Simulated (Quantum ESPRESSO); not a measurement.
## Angle-resolved view of monolayer HfNCl, strain -3 %

How far below the vacuum do the levels of monolayer HfNCl, strain -3 % lie, and where along the normal do they sit? Spin–orbit coupling is left out of the bands unless a step names it.

Main program and level: Quantum ESPRESSO 7.5; DFT, PBEsol, plane waves, ultrasoft GBRV pseudopotentials, scalar-relativistic.

Report form: the programs' logs are mostly left out.

## 1. Starting point

The cell holds 6 atoms: 2 Cl, 2 Hf and 2 N. Its edges and angles: a = 3.458 Å, b = 3.458 Å, c = 21.205 Å, α = 90.0°, β = 90.0°, γ = 120.0°. It derives from HfNCl. How the cell was made: sheets cut from a layered crystal; 1 sheet; biaxial strain (%): -3. Regions: L1, 1 atom (1 Cl); L2, 2 atoms (1 N and 1 Hf); L3, 2 atoms (1 Hf and 1 N); rest, 1 atom (1 Cl). Vacuum lies along c.

## 2. Relaxing the atoms

The cut or typed positions aren't at rest, and spectra shift with geometry, so the relaxation comes first. A dispersion term is on.

Contents of relax.in:

```
&control
  calculation = 'relax'
  prefix = 'pes'
  outdir = './tmp'
  pseudo_dir = './pp'
  tprnfor = .true.
  nstep = 45
  forc_conv_thr = 0.00117
/
&system
  ibrav = 0
  nat = 6
  ntyp = 3
  ecutwfc = 40.0
  ecutrho = 200.0
  occupations = 'smearing'
  nbnd = 32
  smearing = 'fd'
  degauss = 0.00147
  vdw_corr = 'dft-d3'
  dftd3_version = 4
/
&electrons
  conv_thr = 3.6e-08
  mixing_beta = 0.3
  electron_maxstep = 120
  mixing_mode = 'local-TF'
/
&ions
/
ATOMIC_SPECIES
Cl 35.4500 cl_pbesol_v1.4.uspp.F.UPF
Hf 178.4900 hf_pbesol_v1.uspp.F.UPF
N 14.0070 n_pbesol_v1.2.uspp.F.UPF
CELL_PARAMETERS angstrom
 3.457649290 0.000000000 0.000000000
 -1.728824645 2.994412122 0.000000000
 0.000000000 0.000000000 21.205206775
ATOMIC_POSITIONS crystal
Cl 0.333333333 0.666666667 0.646313281
Hf 0.666666667 0.333333333 0.561207377
N 0.000000000 0.000000000 0.540272788
N 0.666666667 0.333333333 0.459727212
Hf 0.000000000 0.000000000 0.438792623
Cl 0.333333333 0.666666667 0.353686719
K_POINTS automatic
6 6 1 0 0 0
```

Launch:

```
> OMP_NUM_THREADS=1 mpirun -n 4 pw.x -nk 4 -in relax.in > relax.out
```

Elapsed: 4.7 min, on 4 MPI ranks of Intel Xeon at 2.70GHz, shared host.

Relaxation path:

```
step  energy less that of the first step (eV)  largest force (eV/Å)
   1                                   0.0000                0.6490
   2                                  -0.0142                0.2769
   3                                  -0.0205                0.2155
   4                                  -0.0231                0.1812
   5                                  -0.0254                0.1272
   6                                  -0.0276                0.0601
   7                                  -0.0279                0.0271
```

The atoms that moved most (Å):

```
atom     dx     dy      dz  length
 Cl6  0.000  0.000  -0.045   0.045
 Cl1  0.000  0.000   0.045   0.045
 Hf2  0.000  0.000   0.036   0.036
 Hf5  0.000  0.000  -0.036   0.036
```

A gap read on the k-mesh alone can miss the band edges.

Numbers from this step:

```
free energy       : -5776.9433 eV
Fermi energy      : 1.432 eV
gap on the k-mesh : 2.392 eV
```

The relaxation ends 4.7 meV an atom lower, with a largest force of 0.027 eV/Å.

## 3. Self-consistent run

The self-consistent run comes first.

Contents of scf.in:

```
&control
  calculation = 'scf'
  prefix = 'pes'
  outdir = './tmp'
  pseudo_dir = './pp'
  tprnfor = .true.
/
&system
  ibrav = 0
  nat = 6
  ntyp = 3
  ecutwfc = 40.0
  ecutrho = 200.0
  occupations = 'smearing'
  nbnd = 32
  smearing = 'fd'
  degauss = 0.00147
/
&electrons
  conv_thr = 3.6e-08
  mixing_beta = 0.3
  electron_maxstep = 120
  mixing_mode = 'local-TF'
/
ATOMIC_SPECIES
Cl 35.4500 cl_pbesol_v1.4.uspp.F.UPF
Hf 178.4900 hf_pbesol_v1.uspp.F.UPF
N 14.0070 n_pbesol_v1.2.uspp.F.UPF
CELL_PARAMETERS angstrom
 3.457649170 0.000000000 0.000000000
 -1.728824590 2.994410620 0.000000000
 0.000000000 0.000000000 21.205205690
ATOMIC_POSITIONS crystal
Cl 0.333333330 0.666666670 0.648420070
Hf 0.666666670 0.333333330 0.562905520
N 0.000000000 0.000000000 0.540132970
N 0.666666670 0.333333330 0.459867030
Hf 0.000000000 0.000000000 0.437094480
Cl 0.333333330 0.666666670 0.351579930
K_POINTS automatic
12 12 1 0 0 0
```

Launch:

```
> OMP_NUM_THREADS=1 mpirun -n 4 pw.x -nk 4 -in scf.in > scf.out
```

The job ended after 1.7 min (4 MPI ranks; 7 min of CPU time).

This step gave:

| Property | Result |
| --- | --- |
| free energy | -5775.7504 eV |
| Fermi energy | 1.606 eV |

## 4. Planar potential and vacuum level

pp.x writes the bare plus Hartree potential and average.x takes its planar mean, whose flat part in the vacuum is the vacuum level.

Contents of pp.in:

```
&inputpp
  prefix = 'pes'
  outdir = './tmp'
  filplot = 'v.dat'
  plot_num = 11
/
```

Contents of average.in:

```
1
v.dat
1.0
400
3
3.779
```

Launch:

```
> OMP_NUM_THREADS=1 pp.x -in pp.in > pp.out
> OMP_NUM_THREADS=1 average.x < average.in > average.out
```

Elapsed: 5 s, on 1 MPI rank.

Numbers from this step:

| Quantity | Value |
| --- | --- |
| ionisation potential, upper face | 6.465 eV |
| upper vacuum level less the lowest empty level (Kohn–Sham affinity) | 4.073 eV |
| ionisation potential, lower face | 6.465 eV |

The planar mean, electrostatic potential oscillates, so the rows of the table below give means over windows of 1 Å about each position, cut where the curve ends. Its maxima inside the range that stand out by 2 % of the span (Å: eV): 8.2: -1.56, 10.6: 1.39, 13.0: -1.56. Its minima: 7.5: -11.8, 9.7: -12.5, 11.5: -12.5, 13.7: -11.8.

From the valence-band maximum. The planar mean, electrostatic potential by z; means over each step:

z (Å), planar mean, electrostatic potential (eV) and a bar from the least value:
```
        0        6.5 ##############################
        1        6.5 ##############################
        2        6.5 ##############################
        3        6.5 ##############################
        4        6.5 ##############################
        5        6.4 ##############################
        6        6.0 #############################
        7       -3.2 #########
        8       -5.0 #####
        9       -5.7 ####
       10       -6.9 #
       11       -4.3 #######
       12       -7.3 
       13       -3.6 ########
       14       -6.2 ##
       15        5.5 ############################
       16        6.4 ##############################
       17        6.5 ##############################
       18        6.5 ##############################
       19        6.5 ##############################
       20        6.5 ##############################
       21        6.5 ##############################
```

## 5. Bands by layer

The bands are solved at chosen points on the fixed potential, and their plane-wave coefficients give each state's share by layer.

bands.in, as its differences from scf.in of step 3:

```diff
@@ -1,3 +1,3 @@
 &control
-  calculation = 'scf'
+  calculation = 'bands'
   prefix = 'pes'
@@ -5,3 +5,3 @@
   pseudo_dir = './pp'
-  tprnfor = .true.
+  verbosity = 'high'
 /
@@ -23,2 +23,3 @@
   mixing_mode = 'local-TF'
+  diago_full_acc = .true.
 /
@@ -39,3 +40,12 @@
 Cl 0.333333330 0.666666670 0.351579930
-K_POINTS automatic
-12 12 1 0 0 0
+K_POINTS crystal
+48
+ 0.33333333 0.33333333 0.00000000 1
+ 0.31666667 0.31666667 0.00000000 1
+ 0.30000000 0.30000000 0.00000000 1
+ 0.28333333 0.28333333 0.00000000 1
+ 0.26666667 0.26666667 0.00000000 1
+ 0.25000000 0.25000000 0.00000000 1
+ ! [... 40 more points ...]
+ 0.36666667 0.26666667 0.00000000 1
+ 0.35000000 0.30000000 0.00000000 1
```

Launch:

```
> OMP_NUM_THREADS=1 mpirun -n 4 pw.x -nk 4 -in bands.in > bands.out
```

The job ended after 75 s (4 MPI ranks; 4.9 min of CPU time).

A(k,E), total over k along the path and E. Zero: valence-band maximum.

Ten even steps from '0' (0.10 eV⁻¹) to '9' (4.43 eV⁻¹), each cell a mean:
```
555542224665456754445655666555
111345544468887533333455532111
000234444445554444566533222000
122122334566666654321222211221
111210000112221100000000022111
222000000000000000000000001222
000000000000000000000000000000
000000000000000000000000000000
000000000000000000000000000000
000000000011111000000000000000
222111122222222222111111111222
112222211111211111233455544311
433343223469997533344332222234
345567887763236777764433334543
554444556532223565567765665455
432344566432222466433478765434
789755554567777545665555577887
766677655667876665577655556777
554455545554445544322333333345
222222221100000112222111111222
000000000000000000001222222000
000000000000000000000000000000
```
Columns: k along the path (Å⁻¹) from 0 to 2.87; rows upwards: E (eV) from -6.51 to 5.54.

A(k,E), top over k along the path and E. Zero: valence-band maximum.

Ten even steps from '0' (0.02 eV⁻¹) to '9' (1.88 eV⁻¹), each cell a mean:
```
333321112443334432233333444333
111122322245554322211222221111
000012222222332222233211110000
000001112333333322110000000000
000000000001110000000000000000
000000000000000000000000000000
000000000000000000000000000000
000000000000000000000000000000
000000000000000000000000000000
000000000000000000000000000000
000000011111111111000000000000
000011100011111001111111111000
111111123469996432211111100111
112334555663235655543222212211
332333445432223454456655543223
322344454321111245322345554333
788644442233333223443333356776
554566422223332222356544444555
433322222332222322222333333334
112111111000000011111000001221
000000000000000000000111111000
000000000000000000000000000000
```
Columns: k along the path (Å⁻¹) from 0 to 2.87; rows upwards: E (eV) from -6.51 to 5.54.

A(k,E), middle over k along the path and E. Zero: valence-band maximum.

Ten even steps from '_' (0.05 eV⁻¹) to '@' (2.27 eV⁻¹), each cell a mean:
```
========--::....::----......::==--::--====++======++++======
......::========----++******++==----------==******--::......
____..::==++++++========++====--====++####**==------::..____
::----::------==++++************++++--::::::------::::----::
::..::--..______......::::::....________________..----....::
------..____________________________________________..------
....____________________________________________________....
____________________________________________________________
____________________________________________________________
____________________..........______________________________
==----::......::::::::::::::::::::::........::::::::------==
::::--====--::....______________....::--==**########**==--::
++++==++++==::::..::::::::::::....::--==++==------::::--==++
==++++++++****++==--::..__..::----==++====--::::::--==++++==
**++==------------::::......::::----==------::::::======++**
::::......::::--==--::::::::::--====::::--==++**++--::::::::
::--====------====++##%%%%%%##++====++++++++======++==----::
++==----======++**##%%%%@@@@%%%%##++======----::----==++++++
------==++++++++++++++++==++++++==----::................::--
......::::::::::....__________....::----::..________..::....
________________________________________..::::::::::..______
____________________________________________________________
```
Columns: k along the path (Å⁻¹) from 0 to 2.87; rows upwards: E (eV) from -6.51 to 5.54.

Peaks of A(k,E) at the labelled points: for each region the eleven nearest the zero at most, each over 6 % of that point's highest, and the highest may be left out; weight and spread sum the levels within three half widths or 0.3 eV, so near peaks share levels. Peaks of the spectral function, the first 40 of 88 rows:

```
point  weight on  E (eV)  A (1/eV)  weight near the peak  rms spread of levels (eV)
    K      total   -4.77     3.551                     2                          0
    K      total   -3.93     5.286                     4                      0.261
    K      total   -3.33     3.911                     4                      0.299
    K      total   -2.47      3.61                     2                          0
    K      total   -1.51     3.453                     2                          0
    K      total   -0.37     1.768                     1                          0
    K      total    2.39     1.708                     1                          0
    K      total    3.41     1.725                     1                          0
    K      total    5.23      3.33                     2                          0
    K        top   -4.77      1.17                 0.661                          0
    K        top   -3.93     1.757                 1.424                      0.275
    K        top   -3.33      1.66                 1.826                      0.299
    K        top   -2.47     0.803                 0.421                          0
    K        top   -1.51     0.575                 0.321                          0
    K        top   -0.37     0.123                 0.053                          0
    K        top    2.39      0.22                 0.124                          0
    K        top    3.41     0.284                 0.161                          0
    K        top    5.23     0.981                 0.593                          0
    K     middle   -4.77     1.211                 0.678                          0
    K     middle   -3.97     1.821                 1.062                      0.016
    K     middle   -3.35     0.594                 0.347                      0.298
    K     middle   -2.47     2.003                 1.159                          0
    K     middle   -1.51     2.304                 1.358                          0
    K     middle   -0.37     1.521                 0.893                          0
    K     middle    2.39     1.268                 0.753                          0
    K     middle    3.41     1.157                 0.678                          0
    K     middle    5.23     1.367                 0.813                          0
    Γ      total   -4.17     4.379                     6                      0.341
    Γ      total   -3.61     4.451                     5                      0.264
    Γ      total   -2.69     2.023                     1                          0
    Γ      total   -1.35     6.442                     4                      0.019
    Γ      total   -0.01     1.789                     1                          0
    Γ      total    3.51     3.595                     3                      0.258
    Γ      total    4.07     2.652                     6                      0.491
    Γ      total    4.59     5.215                     5                      0.323
    Γ      total    5.03     2.793                     5                      0.358
    Γ      total    5.45     2.216                     2                      0.209
    Γ        top   -4.47     0.598                 0.493                      0.172
    Γ        top   -3.81     1.019                 0.943                      0.219
    Γ        top   -2.69     0.668                 0.346                          0
```

States with weight above 0.08 nearest the zero at K of the zone, within the window kept, -5.8 to 5.6 eV (levels that the program groups as degenerate share a row):

```
E (eV)  weight, total  weight, top  weight, middle
 -4.77           2.00         0.66            0.68
 -3.97           1.00         0.05            0.90
 -3.93           2.00         0.92            0.17
 -3.34           1.00         0.45            0.09
 -3.32           1.00         0.46            0.09
 -2.47           2.00         0.42            1.16
 -1.50           2.00         0.32            1.36
 -0.36           1.00         0.05            0.89
  2.39           1.00         0.12            0.75
  3.41           1.00         0.16            0.68
```

States with weight above 0.08 nearest the zero at Γ of the zone, within the window kept, -5.8 to 5.6 eV (levels that the program groups as degenerate share a row):

```
E (eV)  weight, total  weight, top  weight, middle
 -4.51           1.00         0.25            0.50
 -4.17           2.00         0.24            1.51
 -3.82           1.00         0.42            0.16
 -3.58           2.00         0.28            1.43
 -2.69           1.00         0.35            0.31
 -1.36           2.00         0.84            0.31
 -1.32           2.00         0.88            0.23
  0.00           1.00         0.18            0.64
  3.51           2.00         0.47            1.06
  4.05           1.00         0.20            0.59
```

States with weight above 0.08 nearest the zero at M of the zone, within the window kept, -5.8 to 5.6 eV (levels that the program groups as degenerate share a row):

```
E (eV)  weight, total  weight, top  weight, middle
 -3.78           1.00         0.35            0.30
 -3.20           1.00         0.17            0.67
 -3.05           1.00         0.17            0.66
 -3.03           1.00         0.41            0.17
 -2.48           1.00         0.49            0.03
 -2.23           1.00         0.38            0.23
 -1.55           1.00         0.18            0.65
 -0.74           1.00         0.05            0.91
 -0.62           1.00         0.14            0.71
  3.69           1.00         0.14            0.73
```

## 6. What came out

```json
{
 "ionisation potential": "6.46 eV",
 "electron affinity (Kohn–Sham)": "4.07 eV"
}
```

In words: The valence top of monolayer HfNCl, strain -3 % lies 6.46 eV below the vacuum and the lowest empty level 4.07 eV. The gap on the path is indirect, from Γ to K. The structure comes from a computed Materials Project entry, not from a measurement. The strain counts from the parent's lattice, not from this functional's own. Spin–orbit coupling is left out, which matters for the heavy atoms here. The affinity uses the Kohn–Sham gap, which is too small, so the true affinity is lower and the true ionisation potential usually higher.

[Logs are printed without paths, hosts, clocks, repeated set-up lines and the standing remarks that a program may print on its own settings, such as how far it seeks lower states.]

[Hosts, paths, dates, database ids (printed as entryN), source tags and the programs' standing remarks are cut or masked in the printed files.]

[Maps of the electrostatic potential energy from the unnamed code leave out the sawtooth potential of an applied field or a dipole correction, so their vacuum need not be flat; work functions include it.]
